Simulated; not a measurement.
**GdZnPO: which magnetic order is lowest**

A self-consistent run ends on one state, which hangs on the start. Several orders of GdZnPO are therefore started and their energies compared.

Main program and level: unnamed code; PBEsol with U = 6 eV on Gd f; plane-wave spin-polarised DFT, collinear, default PAW files, self-consistent single point.

Report form: the programs' logs are mostly left out.

In doubt: couplings from runs with rigid moments are approximate, which bears on exchange couplings and what follows from them.

### Step 1. The structure

The structure is trigonal, space group R-3m (No. 166). Conventional cell: a = 3.935 Å, b = 3.935 Å, c = 30.653 Å, α = 90.00°, β = 90.00°, γ = 120.00°. Gd has 4 O at 2.30 to 2.35 Å and 3 P at 3.03 Å nearest. Nearest to Zn lie 4 P at 2.39 to 2.57 Å. Nearest to P lie 4 Zn at 2.39 to 2.57 Å and 3 Gd at 3.03 Å. Nearest to O lie 4 Gd at 2.30 to 2.35 Å. Farther neighbours and most contacts between anions are not listed.

### Step 2. Run 1 (ferro ++)

The density is converged from the given moments; the state reached depends on that start.

All moments start parallel, the simplest order.

input.yaml

```yaml
crystal:
  lattice:
    - [1.9677440335, 1.1360775474, 10.2175061798]
    - [-1.9677440335, 1.1360775474, 10.2175061798]
    - [0.0, -2.2721550949, 10.2175061798]
  atoms:
    - { symbol: Gd, position: [0.380382, 0.380382, 0.380382], spin: 7.0 }
    - { symbol: Gd, position: [0.619618, 0.619618, 0.619618], spin: 7.0 }
    - { symbol: Zn, position: [0.803722, 0.803722, 0.803722] }
    - { symbol: Zn, position: [0.196278, 0.196278, 0.196278] }
    - { symbol: P, position: [0.112484, 0.112484, 0.112484] }
    - { symbol: P, position: [0.887516, 0.887516, 0.887516] }
    - { symbol: O, position: [0.694708, 0.694708, 0.694708] }
    - { symbol: O, position: [0.305292, 0.305292, 0.305292] }
magnetization:
  spin_polarized: true
kpoints:
  mp_grid: { grid: [10, 10, 10] }
hamiltonian:
  xc: pbesol
  hubbard:
    sites: [{ species: Gd, l: f, u_eff: 6.0 }]
    projectors: ortho-atomic
scf:
  occupations: { method: fermi_dirac, width: 0.1 }
checkpoint:
  write: ground.run
  compress: false
  write_wavefunctions: false
  write_every: 100000
```

On the command line:

```console
dft run input.yaml --threads 4 --pin off --max-ram 8192MiB --backend cpu --events-out ev --progress --plain --runs-dir out
```

Run time: 71 s. Hardware: 4 threads of Arm Neoverse V1, shared host; peak memory 1.7 GiB; 4.5 min of CPU time.

Site moment by atom:

```
atom  site moment (μB)
 Gd1              6.86
 Gd2              6.86
 Zn3              0.00
 Zn4              0.00
  P5             -0.01
  P6             -0.01
  O7             -0.04
  O8             -0.04
```

The run ends ferromagnetic, with moments up to 6.86 μB.

### Step 3. Run 2 (antiferro +−)

Opposed moments come next; the k mesh has the same density, so that energies compare.

input.yaml, as its differences from that of step 2:

```diff
@@ -7,3 +7,3 @@
     - { symbol: Gd, position: [0.380382, 0.380382, 0.380382], spin: 7.0 }
-    - { symbol: Gd, position: [0.619618, 0.619618, 0.619618], spin: 7.0 }
+    - { symbol: Gd, position: [0.619618, 0.619618, 0.619618], spin: -7.0 }
     - { symbol: Zn, position: [0.803722, 0.803722, 0.803722] }
@@ -30 +30,6 @@
   write_every: 100000
+output:
+  write_density: true
+  write_potential: true
+  elf: true
+  volumetric_format: npy
```

The job ended after 1.8 min (4 threads; peak memory 1.7 GiB).

Site moment by atom:

```
atom  site moment (μB)
 Gd1              6.86
 Gd2             -6.86
 Zn3              0.00
 Zn4              0.00
  P5             -0.01
  P6              0.01
  O7             -0.02
  O8              0.02
```

The run ends antiferromagnetic, with moments up to 6.86 μB, 0.340 meV an atom below the first run in free energy.

Spin density in the ac plane of the conventional cell at fractional y = 0.333, with atoms of Gd and Zn and P and O within 0.2 Å of it.

Values in units of 1e0 e/Å³, 24 rows by 14 columns, each cell a mean:
```
 0.0  0.0  0.0  0.0  0.0  0.0 -0.1 -0.6 -2.2 -3.5 -2.7 -0.9 -0.1  0.0
 0.0  0.0  0.0  0.0  0.0  0.0 -0.1 -0.9 -3.4 -5.4 -4.1 -1.3 -0.2  0.0
 0.0  0.0  0.0  0.0  0.0  0.0  0.0  0.0  0.0  0.0  0.0  0.0  0.0  0.0
 0.0  0.0  0.0  0.0  0.0  0.0  0.0  0.0  0.0  0.0  0.0  0.0  0.0  0.0
 0.0  0.0  0.0  0.0  0.0  0.0  0.0  0.0  0.0  0.0  0.0  0.0  0.0  0.0
 0.0  0.0  0.0  0.0  0.0  0.0  0.0  0.0  0.0  0.0  0.0  0.0  0.0  0.0
 0.0  0.0  0.0  0.0  0.0  0.0  0.1  1.2  4.5  7.1  5.4  1.8  0.3  0.0
 0.0  0.0  0.0  0.0  0.0  0.0  0.0  0.3  1.1  1.8  1.4  0.4  0.1  0.0
 0.0  0.0  0.0  0.0  0.0  0.0  0.0  0.0  0.0  0.0  0.0  0.0  0.0  0.0
 0.0  0.0  0.0  0.0  0.0  0.0  0.0  0.0  0.0  0.0  0.0  0.0  0.0  0.0
 0.0  0.0  0.0  0.0  0.0  0.0  0.0  0.0  0.0  0.0  0.0  0.0  0.0  0.0
 0.0  0.0  0.0  0.0  0.0  0.0  0.0  0.0  0.0  0.0  0.0  0.0  0.0  0.0
 0.0  0.0  0.0  0.0  0.0  0.0  0.0  0.0  0.0  0.0  0.0  0.0  0.0  0.0
 0.0  0.0  0.0  0.0  0.0  0.0  0.0  0.0  0.0  0.0  0.0  0.0  0.0  0.0
 0.0  0.0  0.0  0.0  0.0  0.0  0.0  0.0  0.0  0.0  0.0  0.0  0.0  0.0
 0.0  0.0  0.0  0.0  0.0  0.0  0.0  0.0  0.0  0.0  0.0  0.0  0.0  0.0
 0.0  0.0  0.0  0.0  0.0  0.0  0.0  0.0  0.0  0.0  0.0  0.0  0.0  0.0
 0.0  0.0  0.0  0.0  0.0  0.0  0.0  0.0  0.0  0.0  0.0  0.0  0.0  0.0
 0.0  0.0  0.0  0.0  0.0  0.0  0.0  0.0  0.0  0.0  0.0  0.0  0.0  0.0
 0.0  0.0  0.0  0.0  0.0  0.0  0.0  0.0  0.0  0.0  0.0  0.0  0.0  0.0
 0.0  0.0  0.0  0.0  0.0  0.0  0.0  0.0  0.0  0.0  0.0  0.0  0.0  0.0
 0.0  0.0  0.0  0.0  0.0  0.0  0.0  0.0  0.0  0.0  0.0  0.0  0.0  0.0
 0.0  0.0  0.0  0.0  0.0  0.0  0.0  0.0  0.0  0.0  0.0  0.0  0.0  0.0
 0.0  0.0  0.0  0.0  0.0  0.0  0.0  0.0  0.0  0.0  0.0  0.0  0.0  0.0
```
Columns run along a (3.9 Å), rows up along c (30.7 Å), edges of the conventional cell, whose origin can differ from the input's. Atoms in or near the plane, at fractional coordinates: Gd at (0.67, 0.71), Gd at (0.67, 0.95), Zn at (0.67, 0.14), Zn at (0.67, 0.53), P at (0.67, 0.45), P at (0.67, 0.22), O at (0.67, 0.03), O at (0.67, 0.64).

Valence density in the ac plane of the conventional cell at fractional y = 0.333, with atoms of Gd and Zn and P and O within 0.2 Å of it. It is the smooth field of the valence electrons, not physical close to the nuclei.

Ten steps, logarithmic in the rise over the least value, from '_' (0 e/Å³) to '@' (17 e/Å³), each cell a mean:
```
............::++**##**++--..
..______....--++######**==::
..::::::......____________..
............________________
....::::....______________..
..::::::......____..______..
..______....--**##%%%%**==::
............::==++****==--..
............::==**##**++--..
................::::::......
..............::==++==::....
............::==%%@@%%++::..
............::::::::::::::..
....__......::--::::::--::::
............__..........__..
..........__________________
....::....__________________
............................
..........::::--::::::----::
..............::::::::::....
............::==%%@@%%++--..
................::----::....
..............::--==--::....
____..____..::==**##**++--..
```
Columns run along a (3.9 Å), rows up along c (30.7 Å), edges of the conventional cell, whose origin can differ from the input's. Atoms in or near the plane, at fractional coordinates: Gd at (0.67, 0.71), Gd at (0.67, 0.95), Zn at (0.67, 0.14), Zn at (0.67, 0.53), P at (0.67, 0.45), P at (0.67, 0.22), O at (0.67, 0.03), O at (0.67, 0.64).

ELF in the ac plane of the conventional cell at fractional y = 0.333, with atoms of Gd and Zn and P and O within 0.2 Å of it. It is the smooth field of the valence electrons, not physical close to the nuclei.

Ten even steps from '0' (0.02) to '9' (0.79), each cell a mean:
```
13431136767641
12221247877752
78887531000125
33333210000012
34444320000013
67887531111124
11221258878862
13431125676531
11110269978973
12221113444321
77887532111124
34443221000122
32223567666775
52124798544898
11110124565421
11111000000000
11111000000000
11111135677532
53225898434799
32122456666664
44544321000122
67776531111124
12221124555431
00110268878873
```
Columns run along a (3.9 Å), rows up along c (30.7 Å), edges of the conventional cell, whose origin can differ from the input's. Atoms in or near the plane, at fractional coordinates: Gd at (0.67, 0.71), Gd at (0.67, 0.95), Zn at (0.67, 0.14), Zn at (0.67, 0.53), P at (0.67, 0.45), P at (0.67, 0.22), O at (0.67, 0.03), O at (0.67, 0.64).

### Step 4. Run 3 (antiferro q=(0,0,1/2) +−+−)

Wavevectors q are in fractions of the reciprocal vectors of the first cell as typed.

This order needs a doubled cell of 16 atoms.

input.yaml

```yaml
crystal:
  lattice:
    - [1.9677440335, 1.1360775474, 10.2175061798]
    - [-1.9677440335, 1.1360775474, 10.2175061798]
    - [0.0, -4.5443101898, 20.4350123596]
  atoms:
    - { symbol: Gd, position: [0.380382, 0.380382, 0.190191], spin: 7.0 }
    - { symbol: Gd, position: [0.380382, 0.380382, 0.690191], spin: -7.0 }
    - { symbol: Gd, position: [0.619618, 0.619618, 0.309809], spin: 7.0 }
    - { symbol: Gd, position: [0.619618, 0.619618, 0.809809], spin: -7.0 }
    - { symbol: Zn, position: [0.803722, 0.803722, 0.401861] }
    - { symbol: Zn, position: [0.803722, 0.803722, 0.901861] }
    - { symbol: Zn, position: [0.196278, 0.196278, 0.098139] }
    - { symbol: Zn, position: [0.196278, 0.196278, 0.598139] }
    - { symbol: P, position: [0.112484, 0.112484, 0.056242] }
    - { symbol: P, position: [0.112484, 0.112484, 0.556242] }
    - { symbol: P, position: [0.887516, 0.887516, 0.443758] }
    - { symbol: P, position: [0.887516, 0.887516, 0.943758] }
    - { symbol: O, position: [0.694708, 0.694708, 0.347354] }
    - { symbol: O, position: [0.694708, 0.694708, 0.847354] }
    - { symbol: O, position: [0.305292, 0.305292, 0.152646] }
    - { symbol: O, position: [0.305292, 0.305292, 0.652646] }
magnetization:
  spin_polarized: true
kpoints:
  mp_grid: { grid: [10, 10, 5] }
hamiltonian:
  xc: pbesol
  hubbard:
    sites: [{ species: Gd, l: f, u_eff: 6.0 }]
    projectors: ortho-atomic
scf:
  occupations: { method: fermi_dirac, width: 0.1 }
checkpoint:
  write: ground.run
  compress: false
  write_wavefunctions: false
  write_every: 100000
```

The job ended after 6.5 min (4 threads; peak memory 6.1 GiB).

Residual by cycle:

cycle, log10 residual and a bar from the least value:
```
        1        2.0 ##############################
        2        1.4 ##########################
        3        1.1 ########################
        4        0.1 ##################
        5       -0.5 ###############
        6       -1.3 ##########
        7       -2.4 ####
        8       -3.0
```

The run was cut off at its time limit.

After 8 cycles the residual stands at 0.0010.

### Step 5. Order 4, typed as antiferro q=(0,0,1/2) +−−+

This order needs a doubled cell of 16 atoms.

input.yaml, as its differences from that of step 4:

```diff
@@ -8,4 +8,4 @@
     - { symbol: Gd, position: [0.380382, 0.380382, 0.690191], spin: -7.0 }
-    - { symbol: Gd, position: [0.619618, 0.619618, 0.309809], spin: 7.0 }
-    - { symbol: Gd, position: [0.619618, 0.619618, 0.809809], spin: -7.0 }
+    - { symbol: Gd, position: [0.619618, 0.619618, 0.309809], spin: -7.0 }
+    - { symbol: Gd, position: [0.619618, 0.619618, 0.809809], spin: 7.0 }
     - { symbol: Zn, position: [0.803722, 0.803722, 0.401861] }
```

Run time: 6.5 min. Hardware: 4 threads; peak memory 6.1 GiB.

Residual by cycle:

cycle, log10 residual and a bar from the least value:
```
        1        2.0 ##############################
        2        1.4 ##########################
        3        1.1 ########################
        4        0.1 ##################
        5       -0.5 ###############
        6       -1.3 ##########
        7       -2.4 ####
        8       -3.0
```

The run was cut off at its time limit.

After 8 cycles the residual stands at 0.0010.

### Step 6. Energies of the orders

Lowest of the starts tried; no proof of the ground state. Ranking, by row:

```
 typed order        final state  order kept  energy over the lowest (meV an atom)  energy (meV a magnetic atom)  largest moment (μB)  net moment (μB a cell)  atoms
antiferro +-  antiferromagnetic         yes                                     0                             0                 6.86                       0      8
    ferro ++      ferromagnetic         yes                                  0.34                         1.361                6.859                      14      8
```

### Step 7. Summary of results

```yaml
lowest_state_found: antiferromagnetic (typed antiferro +−)
largest_site_moment_in_that_state: 6.86 μB
net_moment_a_cell_in_that_state: 0 μB
next_state: ferromagnetic, 1.36 meV a magnetic atom higher
```

In words: Of the runs that finished, the antiferromagnetic state from the start «antiferro +−» lies lowest, with moments up to 6.86 μB, 1.4 meV a magnetic atom below the next, a ferromagnetic state. The two lowest states lie so close that the mesh, the functional or spin–orbit coupling could swap them. The moments on Gd change by no more than 1 % between the orders, so they keep their size. A coupling run on the lowest state with moments reads a negative rotation (-1.1 meV a cell at q = (0.08, 0.42, -0.17) of its cell, a point of a coarse mesh), so another order, collinear or not, may lie lower; for orders in the ranking the self-consistent energies outweigh this reading. Not in the ranking, since the run did not finish: «antiferro q=(0,0,1/2) +−+−» and «antiferro q=(0,0,1/2) +−−+».

What this leaves open: Only the starts of this study were tried, which is no proof of the ground state: further patterns and wavevectors are not in the ranking. The cell is a computed entry of a database, at its computed volume; whether it is the phase that this substance takes at low temperature was not checked, so the results belong to this structure alone. The 4f shell is half filled, so it carries no orbital moment to first order.

[Logs and program files are shortened in this print: banners, set-up blocks, solver, clock and traceback lines can be left out without a mark of their own.]

[Logs are printed without paths, hosts, clocks, repeated set-up lines and the standing remarks that a program may print on its own settings, such as how far it seeks lower states.]

[Hosts, paths, dates, database ids (printed as entryN), source tags and the programs' standing remarks are cut or masked in the printed files.]

[Where a cell is said to come from a database of computed structures, the database is the Materials Project.]
